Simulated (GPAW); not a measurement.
# EuSi3Rh: which magnetic order is lowest

A self-consistent run ends on one state, which hangs on the start. Several orders of EuSi3Rh are started in GPAW and their energies compared.

Program: GPAW 26.7.0. Level of theory: PBE with U = 6 eV on Eu f; plane waves with GPAW's PAW setups, scalar-relativistic. Results are calculated unless marked as measured.

**1. Starting point**

The structure is tetragonal, space group I4mm (No. 107). The conventional cell has a = 4.211 Å, b = 4.211 Å, c = 9.885 Å, α = 90.00°, β = 90.00°, γ = 90.00°. Nearest to Eu lie 12 Si at 3.10 to 3.33 Å and 5 Rh at 3.34 to 3.44 Å. Si has 1 Rh at 2.38 Å and 4 Si at 2.58 Å and 4 Eu at 3.10 Å nearest. Si has 2 Rh at 2.36 Å and 6 Si at 2.58 to 2.98 Å and 4 Eu at 3.17 to 3.33 Å nearest. Nearest to Rh lie 5 Si at 2.36 to 2.38 Å and 5 Eu at 3.34 to 3.44 Å. Farther neighbours are not listed.

The cell comes from a database of computed structures and need not be the stable phase.

**2. Run 1 (ferro +)**

Parallel moments need no larger cell; this start tests for a ferromagnetic state only. A Hubbard U of customary size acts on the open shell; it was not fitted to this crystal.

order1.py

```python
import json
import numpy as np
from ase import Atoms
from ase.parallel import paropen, parprint
from gpaw import GPAW

atoms = Atoms(['Eu', 'Si', 'Si', 'Si', 'Rh'],
    cell=[[-2.10541279, 2.10541279, 4.94247854],
         [2.10541279, -2.10541279, 4.94247854],
         [2.10541279, 2.10541279, -4.94247854]],
    scaled_positions=[[0.00259522, 0.00259522, 0.0],
         [0.41406473, 0.41406473, 0.0],
         [0.26334815, 0.76334815, 0.5],
         [0.76334815, 0.26334815, 0.5],
         [0.65464475, 0.65464475, 0.0]],
    pbc=True,
    magmoms=[7.0, 0.0, 0.0, 0.0, 0.0])
atoms.calc = GPAW(mode={'name': 'pw', 'ecut': 700},
    xc='PBE',
    kpts={'size': (10, 10, 10), 'gamma': True},
    occupations={'name': 'fermi-dirac', 'width': 0.05},
    convergence={'density': 1e-05, 'energy': 1e-05},
    maxiter=200,
    setups={'Eu': ':f,6.0'},
    symmetry={'tolerance': 1e-4},
    txt='order1.txt')
e = atoms.get_potential_energy(force_consistent=True)
res = {'free_energy': e, 'energy_sigma0': atoms.get_potential_energy(), 'fermi_energy': atoms.calc.get_fermi_level()}
res['moments'] = atoms.get_magnetic_moments().tolist()
res['total'] = atoms.get_magnetic_moment()
parprint('site moments (muB):', np.round(res['moments'], 3))
parprint(f"total moment: {res['total']:.3f} muB")
parprint(f'free energy: {e:.6f} eV')
atoms.calc.write('order1.gpw')
with paropen('results.json', 'w') as f:
    json.dump(res, f)
```

Launch:

```
> OMP_NUM_THREADS=1 mpirun -n 4 gpaw python order1.py > order1.log
```

The program printed:

```text
site moments (muB): [ 6.711 -0.013 -0.015 -0.015 -0.025]
total moment: 6.917 muB
free energy: -36.508388 eV

--- order1.txt ---
Input parameters:
  mode=PW(ecut=700),
  convergence={'density': 1e-05, 'energy': 1e-05},
  kpts=MonkhorstPack(size=(10, 10, 10), gamma=True),
  maxiter=200,
  occupations=Occupations(name='fermi-dirac', width=0.05),
  setups={'Eu': ':f,6.0'},
  symmetry=Symmetry(tolerance=0.0001),
  xc=XC(name='PBE')

Diagonalizing LCAO Hamiltonian
Converting LCAO to pw mode

       Rh

       Si
         Si
            Si

       Eu

Atoms  # Å, Bohr magnetons
|   | symbol |         x |         y |        z |    initial magnetic moments |
|---|--------|-----------|-----------|----------|-----------------------------|
| 0 |     Eu | -0.000000 |  0.000000 | 0.025654 | ( 0.0000,  0.0000,  7.0000) |
| 1 |     Si | -0.000000 |  0.000000 | 4.093012 | ( 0.0000,  0.0000,  0.0000) |
| 2 |     Si |  2.105413 |  0.000000 | 2.603185 | ( 0.0000,  0.0000,  0.0000) |
| 3 |     Si |  0.000000 |  2.105413 | 2.603185 | ( 0.0000,  0.0000,  0.0000) |
| 4 |     Rh |  0.000000 | -0.000000 | 6.471135 | ( 0.0000,  0.0000,  0.0000) |

Unit cell  # Å
| periodic |         x |         y |         z |  lengths |     angles |
|----------|-----------|-----------|-----------|----------|------------|
|      yes | -2.105413 |  2.105413 |  4.942479 | 5.770062 | 137.198913 |
|      yes |  2.105413 | -2.105413 |  4.942479 | 5.770062 | 137.198913 |
|      yes |  2.105413 |  2.105413 | -4.942479 | 5.770062 |  62.132143 |

Number of symmetries: 8

BZ-sampling:
  Number of BZ points: 1000
  Number of IBZ points: 102

  Monkhorst-Pack size: [10, 10, 10]
  Monkhorst-Pack shift: [0.05, 0.05, 0.05]

K-points  # in reciprocal-cell coordinates
|     |                                coordinates |     weight |
|-----|--------------------------------------------|------------|
|   0 | (  0.00000000,   0.00000000,   0.00000000) | 0.00100000 |
|   1 | (  0.10000000,  -0.10000000,   0.00000000) | 0.00400000 |
|   2 | (  0.10000000,  -0.10000000,   0.10000000) | 0.00400000 |
|   3 | (  0.10000000,   0.00000000,   0.00000000) | 0.00800000 |
|   4 | (  0.10000000,   0.10000000,  -0.10000000) | 0.00200000 |
|   5 | (  0.20000000,  -0.20000000,   0.00000000) | 0.00400000 |
|   6 | (  0.20000000,  -0.20000000,   0.10000000) | 0.00800000 |
|   7 | (  0.20000000,  -0.20000000,   0.20000000) | 0.00400000 |
|   8 | (  0.20000000,  -0.10000000,   0.00000000) | 0.01600000 |
|   9 | (  0.20000000,  -0.10000000,   0.10000000) | 0.00800000 |
| ... |                                            |            |
| 101 | (  0.50000000,   0.50000000,   0.50000000) | 0.00100000 |

Plane wave coefficients: 3715
Cutoff: 700.0 eV

Spin-components: 2 (collinear spins)
Bands:           35
Projectors:      29
Spin-degeneracy: 1
Datatype:        complex128

Parallelization:
  kpt:    4
  domain: 1
  band:   1

Density:
  Valence electrons: 44.0
  Components: 2
  Grid points: [36 36 36]
  Charge: 0.0  # |e|

Potential:
  Grid points: [36 36 36]

species:
  Eu:
    name:    Europium
    Z:       63.0
    valence: 17
    core:    46
    charge:  0.0  # [|e|]
    Hubbard: {U: 6.0,  # eV
              l: 3,
              scale: True}
    compensation charges:
      type: gauss
      rc: 0.35  # [Å]
      lmax: 2
    cutoffs:
      filter: 1.17  # [Å]
      core: 1.91  # [Å]
    projectors
    | kind |    occ | energy [eV] | rcut [Å] |
    |------|--------|-------------|----------|
    |   5s |  2.000 |     -44.666 |    1.164 |
    |   6s |  2.000 |      -3.623 |    1.164 |
    |   5p |  6.000 |     -23.775 |    1.164 |
    |   6p |  0.000 |      -1.197 |    1.164 |
    |   5d |  0.000 |      -1.557 |    1.164 |
    |   4f |  7.000 |      -2.712 |    1.164 |
    |    d |        |      25.654 |    1.164 |
    |    f |        |      24.500 |    1.164 |

    Using partial waves for Eu as LCAO basis

  Si:
    name:    Silicon
    Z:       14.0
    valence: 4
    core:    10
    charge:  0.0  # [|e|]
    compensation charges:
      type: gauss
      rc: 0.33  # [Å]
      lmax: 2
    cutoffs:
      filter: 1.86  # [Å]
      core: 2.06  # [Å]
    projectors
    | kind |    occ | energy [eV] | rcut [Å] |
    |------|--------|-------------|----------|
    |   3s |  2.000 |     -10.812 |    1.058 |
    |   3p |  2.000 |      -4.081 |    1.058 |
    |    s |        |      16.399 |    1.058 |
    |    p |        |      23.130 |    1.058 |
    |    d |        |       0.000 |    1.058 |

    Using partial waves for Si as LCAO basis

  Rh:
    name:    Rhodium
    Z:       45.0
    valence: 15
    core:    30
    charge:  0.0  # [|e|]
    compensation charges:
      type: gauss
      rc: 0.38  # [Å]
      lmax: 2
    cutoffs:
      filter: 2.48  # [Å]
      core: 2.35  # [Å]
    projectors
    | kind |    occ | energy [eV] | rcut [Å] |
    |------|--------|-------------|----------|
    |   5s |  1.000 |      -4.297 |    1.270 |
    |   4p |  6.000 |     -50.429 |    1.381 |
    |   5p |  0.000 |      -0.852 |    1.381 |
    |   4d |  8.000 |      -5.942 |    1.244 |
    |    s |        |      22.915 |    1.270 |
    |    d |        |      21.270 |    1.244 |

    Using partial waves for Rh as LCAO basis

Reference energy: -448874.491363  # eV

eigensolver:
  PPCG
  Converge bands: occupied
  niter=2

density mixing:
  MSR1-Mixer
  Pratt-step length: 0.05
  Maximum mixing coefficient: 0.75
  Old densities: 10
  SVD Regularization: 0.005
  Good broyden scale: 1.0
  Trust region scale: 1.0
  Backstep threshold: 4.0
  History deletion threshold: 6.0
  Fourier metric: weight=20.0, sigma=0.015

occupation numbers:
  Fermi-Dirac:
    width: 0.0500  # eV

poisson solver:
  ecut: 5600.0  # eV

xc functional:
  name: PBE with 2 nearest neighbor stencil

convergence criteria:
- Maximum integral of absolute [dens]ity change: 1e-05 electrons / valence electron
- Maximum [total energy] change in last 3 cyles: 1e-05 eV / valence electron
- Maximum integral of absolute [eigenst]ate change: 4e-08 eV^2 / valence electron
maximum number of iterations: 200

SCF iterations
|iter     |      energy | eigst |  dens |  magmom |
|---------|-------------|-------|-------|---------|
|iter:   1|       0s |  -37.268182 | +0.40 |       |  +7.0090|
|iter:   2|      19s |  -36.990288 | -1.30 | -1.13 |  +6.9975|
|iter:   3|      39s |  -36.557616 | -1.53 | -1.20 |  +6.9638|
|iter:   4|      58s |  -36.509381 | -2.19 | -1.47 |  +6.9454|
|iter:   5|      77s |  -36.501122 | -2.54 | -1.78 |  +6.9330|
|iter:   6|      96s |  -36.501390 | -3.41 | -2.24 |  +6.9247|
|iter:   7|     115s |  -36.501041c| -4.08 | -2.40 |  +6.9224|
|iter:   8|     135s |  -36.501160c| -4.71 | -2.88 |  +6.9198|
|iter:   9|     154s |  -36.501175c| -5.68 | -3.40 |  +6.9185|
|iter:  10|     174s |  -36.501177c| -6.28 | -3.74 |  +6.9178|
|iter:  11|     193s |  -36.501178c| -7.21 | -4.11 |  +6.9175|
|iter:  12|     213s |  -36.501178c| -7.86c| -4.55 |  +6.9174|
|iter:  13|     222s |  -36.501178c| -8.17c| -5.00 |  +6.9174|
|iter:  14|     231s |  -36.501178c| -8.52c| -5.48c|  +6.9174|

Converged in 14 steps
Energy contributions relative to reference atoms: (reference = -448874.491363)

Energy contributions:
  Kinetic:          48.170887
  Coulomb:         -41.214875
  Zero:             -0.379737
  External:          0.000000
  Xc:              -43.070243
  Entropy:          -0.014420
  Spinorbit:         0.000000
  ----------------------------
  Free energy:     -36.508388
  Extrapolated:    -36.501178

dipole moment: (-22.544368, -22.544368, 0.833913)  # |e|*Ang

Total magnetic moment: (0.000000, 0.000000, 6.917371)

Local magnetic moments
|        x |        y |         z |
|----------|----------|-----------|
| 0.000000 | 0.000000 |  6.710887 |  # Eu   0
| 0.000000 | 0.000000 | -0.012536 |  # Si   1
| 0.000000 | 0.000000 | -0.015198 |  # Si   2
| 0.000000 | 0.000000 | -0.015198 |  # Si   3
| 0.000000 | 0.000000 | -0.025289 |  # Rh   4

Fermi level: 9.230
Eigenvalues  # (at kpt = [0.000, 0.000, 0.000])
| band index |      eig [eV] | occ [0-1] |      eig [eV] | occ [0-1] |
|------------|---------------|-----------|---------------|-----------|
|          0 |       -37.233 |     1.000 |       -37.249 |     1.000 |
|        ... |               |           |               |           |
|         14 |         6.570 |     1.000 |         6.688 |     1.000 |
|         15 |         6.867 |     1.000 |         6.926 |     1.000 |
|         16 |         7.872 |     1.000 |         7.901 |     1.000 |
|         17 |         7.872 |     1.000 |         7.901 |     1.000 |
|         18 |         8.136 |     1.000 |        10.179 |     0.000 |
|         19 |         8.136 |     1.000 |        10.179 |     0.000 |
|         20 |         8.187 |     1.000 |        10.617 |     0.000 |
|         21 |         8.187 |     1.000 |        11.660 |     0.000 |
|         22 |         8.293 |     1.000 |        13.641 |     0.000 |
|         23 |         8.305 |     1.000 |        14.156 |     0.000 |
|         24 |         8.368 |     1.000 |        14.156 |     0.000 |
|         25 |        10.320 |     0.000 |        15.462 |     0.000 |
|         26 |        10.320 |     0.000 |        15.880 |     0.000 |
|         27 |        10.433 |     0.000 |        16.070 |     0.000 |
|         28 |        11.447 |     0.000 |        16.070 |     0.000 |
|        ... |               |           |               |           |
|         34 |        16.230 |     0.000 |        18.382 |     0.000 |

No gap
No difference between direct/indirect transitions
```

The job ended after 4.4 min (4 MPI ranks of Arm Neoverse V1, shared host; peak memory 1.7 GiB).

Spin moment in the augmentation sphere by atom:

```
atom  spin moment in the augmentation sphere (μB)
 Eu1                                         6.71
 Si2                                        -0.01
 Si3                                        -0.02
 Si4                                        -0.02
 Rh5                                        -0.03
```

This step gave:

* magnetization: 6.917 μB
* final state: ferromagnetic

After 14 cycles the largest moment stands at 6.71 μB.

[end of part 1 of 2]

[Logs and program files are shortened in this print: banners, set-up blocks, solver, clock and traceback lines can be left out without a mark of their own.]

[Logs are printed without paths, hosts, clocks, repeated set-up lines and the standing remarks that a program may print on its own settings, such as how far it seeks lower states.]

[Hosts, paths, dates, database ids (printed as entryN), source tags and the programs' standing remarks are cut or masked in the printed files.]

[Where a cell is said to come from a database of computed structures, the database is the Materials Project.]
